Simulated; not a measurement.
# The vacancy V_N in AlN (P6_3mc) at charge 0, part 2 of 2

One charge state (0) of a vacancy in AlN (P6_3mc), run in a cell of 432 host atoms with 1 N taken out.

Plane-wave PAW DFT, PBEsol; relaxation and single points of a defect supercell.

So far. Step 3 (Single point): The largest moments in the atoms' spheres: N170 0.04, N220 0.02, N377 0.02, N239 0.02, N381 0.02, Al213 0.02 μB.

## Step 4: Levels and charges at this geometry

Level of this step: plane-wave PAW DFT, PBEsol; single point of a supercell; PAW set soft_1.

The energy is taken again at one point at (¼, ¼, ¼), on the same structure. This run also reports how far each state near the gap is spread, and the spin density at the nuclei.

The sampling is now one point at (¼, ¼, ¼).

The input, q0_M1.quarter/input.yaml:

```yaml
crystal:
  checkpoint: "../q0_M1.relax.run"
  host: checkpoint
basis:
  ecutwfc: 420
  xc_grid: 2
hamiltonian:
  xc: pbesol
  pseudopotentials: { kind: paw, paw: { folder: soft_1 }, xc_functional: pbe }
kpoints:
  mp_grid: { grid: [1, 1, 1], shift: [0.25, 0.25, 0.25] }
magnetization:
  spin_polarized: true
  initial_magnetization: 1
  spin_locking: { lock_magnetization: hard }
scf:
  occupations: { method: fixed }
  max_iter: 80
output:
  forces: true
  charged_corrections:
    epsilon: [4.5, 4.5, 4.73]
    static_epsilon: [8.2, 8.2, 9.74]
    defect_position: [0.507939, 0.452383, 0.5]
  eigenvalues: true
  eigenstates: { localisation: true }
  efg: {}
checkpoint:
  read: "../q0_M1.relax.run"
  write: "../q0_M1.quarter.run"
  compress: false
  write_wavefunctions: false
  write_every: 100000
```

On the command line:

```console
$ dft run input.yaml --threads 32 --pin off --max-ram 84787MiB --backend cuda --events-out ev --progress --plain --runs-dir out --max-vram 78GiB
```

Numbers of over 12 decimals in the logs are rounded to 6 here.

Output:

```text
[...]
GPU FFT provider: cuFFT
GPU libraries: cuBLAS 13.8.1, cuFFT 12.4.0, cuSOLVER 12.3.2
[...]
Crystal: 431 atoms, lattice volume = 4518.892 Å³
Basis set: ecut = 420 eV, 88357 PW (Γ), exchange–correlation on 300×300×240 points (8 copies of the dense FFT grid, shifted against one another)
Bands: 1293, of which v1, the nominal top of the filled ones, is band 862 counted from 1 (861 counted from 0)
Symmetry: 1 space group operations
[...]
k-points: 1
[...]
GPU buffer pool allocated for 2700000 grid points (all kernels)
[...]
iter 1 solved again at ethr=4.39e-8 eV; its pass at ethr=3.10e-3 eV (dr2=7.56e-4 eV) is discarded
[...]
SCF iter   6: F=-195303.542883 eV  HF=-195303.542883 eV  |Δ(HF+E_count)|=   5.91e-8  Δρ=1.96e-7 (↑1.84e-7 ↓1.96e-7)  dr2=4.98e-9  dr2_m=1.66e-10  M=1.000 μB ∫|m|=1.084 μB  Hψ=4319
SCF 1 converged in 6 iterations: F = -195303.542883 eV  dr2 = 4.98e-9
[...]
SCF converged after 6 iterations
[...]
Magnetization: 1.0000 μB (862.0000 up, 861.0000 down)
Absolute magnetization: 1.0896 μB (∫|ρ↑−ρ↓|, with the PAW one-centre terms)
[...]
Per-site moments (μB) at R_I (Å): [(1.0659022323521337e-6, 0.779712), (2.2230298057099884e-5, 0.779865), (1.0794242095646561e-6, 0.779813), [... 6 left out ...]
Free energy (F): -195303.542883 eV
[...]
Internal energy: -195303.542883 eV  (E = F + TS)
E sigma→0 (E₀):  -195303.542883 eV
Fermi energy:    10.176671 (↑ 10.176671, ↓ 7.329428) eV
[...]
--- Forces (eV/Å), atoms counted from 1 ---
  atom   1  Al     0.00103399     0.00091974     0.00218730
  atom   2  Al    -0.00020332    -0.00088322     0.00138556
  [... 4 atoms left out ...]
  [... 425 more lines of this table ...]
  max |Σ_I F_I| component: 1.76e-5 eV/Å
--- PAW observables at the nuclei: V_zz in 10²¹ V/m², potentials from the cell's mean, atoms counted from 1 ---
  [...]
--- Band table (eV) ---
[...]
```

Wall time 33 s (1 × NVIDIA GB200 with 32 threads of Arm Neoverse V2, shared host); peak memory 6.1 GiB.

Under PBEsol at one point at (¼, ¼, ¼) the largest force component on this structure is 0.01 eV/Å.

From eigenstates.tsv, first k-point; energies on the run's zero. The participation number counts the atoms that a state is spread over, of 431; bands count from 0.

| spin | band | energy (eV) | occupation | participation | largest share on | share |
| --- | --- | --- | --- | --- | --- | --- |
| down | 855 | 6.770 | 1.00 | 185.2 | N80 | 0.01 |
| down | 856 | 6.831 | 1.00 | 193.9 | N317 | 0.01 |
| down | 857 | 6.846 | 1.00 | 206.1 | N208 | 0.01 |
| down | 858 | 6.888 | 1.00 | 203.8 | N126 | 0.01 |
| down | 859 | 6.899 | 1.00 | 214.6 | N312 | 0.01 |
| down | 860 | 7.329 | 1.00 | 14.8 | Al209 | 0.12 |
| down | 861 | 10.900 | 0.00 | 13.3 | Al213 | 0.15 |
| down | 862 | 11.114 | 0.00 | 15.1 | Al209 | 0.16 |
| down | 863 | 11.166 | 0.00 | 14.6 | Al227 | 0.15 |
| down | 864 | 11.688 | 0.00 | 312.9 | Al210 | 0.01 |
| down | 865 | 11.703 | 0.00 | 318.0 | N27 | 0.01 |
| up | 856 | 6.829 | 1.00 | 192.2 | N317 | 0.01 |
| up | 857 | 6.845 | 1.00 | 205.6 | N250 | 0.01 |
| up | 858 | 6.885 | 1.00 | 207.1 | N126 | 0.01 |
| up | 859 | 6.899 | 1.00 | 214.1 | N312 | 0.01 |
| up | 860 | 7.108 | 1.00 | 18.3 | Al227 | 0.11 |
| up | 861 | 10.177 | 1.00 | 11.8 | Al210 | 0.14 |
| up | 862 | 11.025 | 0.00 | 14.9 | Al209 | 0.15 |
| up | 863 | 11.059 | 0.00 | 14.3 | Al210 | 0.14 |
| up | 864 | 11.681 | 0.00 | 322.5 | Al210 | 0.01 |
| up | 865 | 11.699 | 0.00 | 319.3 | N27 | 0.01 |
| up | 866 | 12.093 | 0.00 | 250.1 | Al213 | 0.02 |

Under PBEsol at one point at (¼, ¼, ¼), the highest filled state is spin up, spread over 12 of 431 atoms, and the lowest empty one, 0.72 eV above it, is spin down, spread over 13 of 431 atoms.

The largest moments in the atoms' spheres: N170 0.04, N220 0.02, N377 0.02, N239 0.02, N381 0.02, Al213 0.02 μB.

Contact couplings A = (2/3) μ0 ge μB gN μN ρs / (2S h), for each element's most abundant magnetic isotope:

```csv
atom,isotope,distance from the centre (Å),contact spin density (e/Å³),A (MHz)
Al213,27Al,1.90,1.06,183.3
Al209,27Al,1.85,1.04,179.7
Al210,27Al,1.86,0.996,172.0
Al227,27Al,1.86,0.918,158.6
N170,14N,3.16,0.519,24.8
Al20,27Al,4.80,0.139,24.0
Al272,27Al,4.81,0.0971,16.8
Al384,27Al,4.81,0.0861,14.9
N220,14N,3.12,0.304,14.5
N239,14N,3.15,0.296,14.2
```

## Step 5: Outcome

```yaml
charge: 0
total_moment: 1.00 μB, locked in the input
energy_gained_in_the_first_finished_relaxation_of_this_state_as_set_up: 7.42 eV, from the randomly displaced start
largest_displacement_from_the_ideal_sites: 0.12 Å
atoms_nearest_to_the_centre: Al 1.85, Al 1.86, Al 1.86, Al 1.90, N 2.99, N 3.03, N 3.04, N 3.04, N 3.04, Al 3.07 Å
largest_moment_in_an_atom_s_sphere: 0.04 μB on N170, 3.2 Å from the centre
highest_filled_state_at_the_first_k_point: spin up, spread over 12 of 431 atoms
lowest_empty_state_at_the_first_k_point: 0.72 eV above it, spin down, spread over 13 of 431 atoms
largest_moment_in_an_atom_s_sphere: 0.04 μB on N170, 3.2 Å from the centre
largest_contact_hyperfine_coupling: 183 MHz (27Al, Al213)
```

In words: At charge 0 the cell relaxes by 7.42 eV from its start (a figure that depends in part on that start) in its first finished relaxation; after the last one (PBEsol) atoms stand up to 0.12 Å from the ideal sites; at the first k-point the highest filled state is spread over 12 of 431 atoms and the lowest empty one lies 0.72 eV above it. place-levels (PBEsol) holds charge 0 at 1 μB, and puts (+1/0) at 3.32 eV above the valence top, with a gap of 4.10 eV. The energy fell by 7.423 eV from the randomly displaced start; against the sites as typed, Al210 ends farthest off, by 0.12 Å, once the mean shift is taken out. Limits: one k-point off the zone centre stands for the whole zone; PBEsol makes the gap too small and tends to spread out bound carriers.

[Logs are printed without paths, hosts, clocks, repeated set-up lines and the standing remarks that a program may print on its own settings, such as how far it seeks lower states.]

[Hosts, paths, dates, database ids (printed as entryN), source tags and the programs' standing remarks are cut or masked in the printed files.]

[A defect's name tells the site on which it was built; relaxed atoms can leave that site.]

[For some hosts the program warned that the k-mesh of the response run may be too coarse for force constants and the static dielectric constant; such warnings are not shown here.]
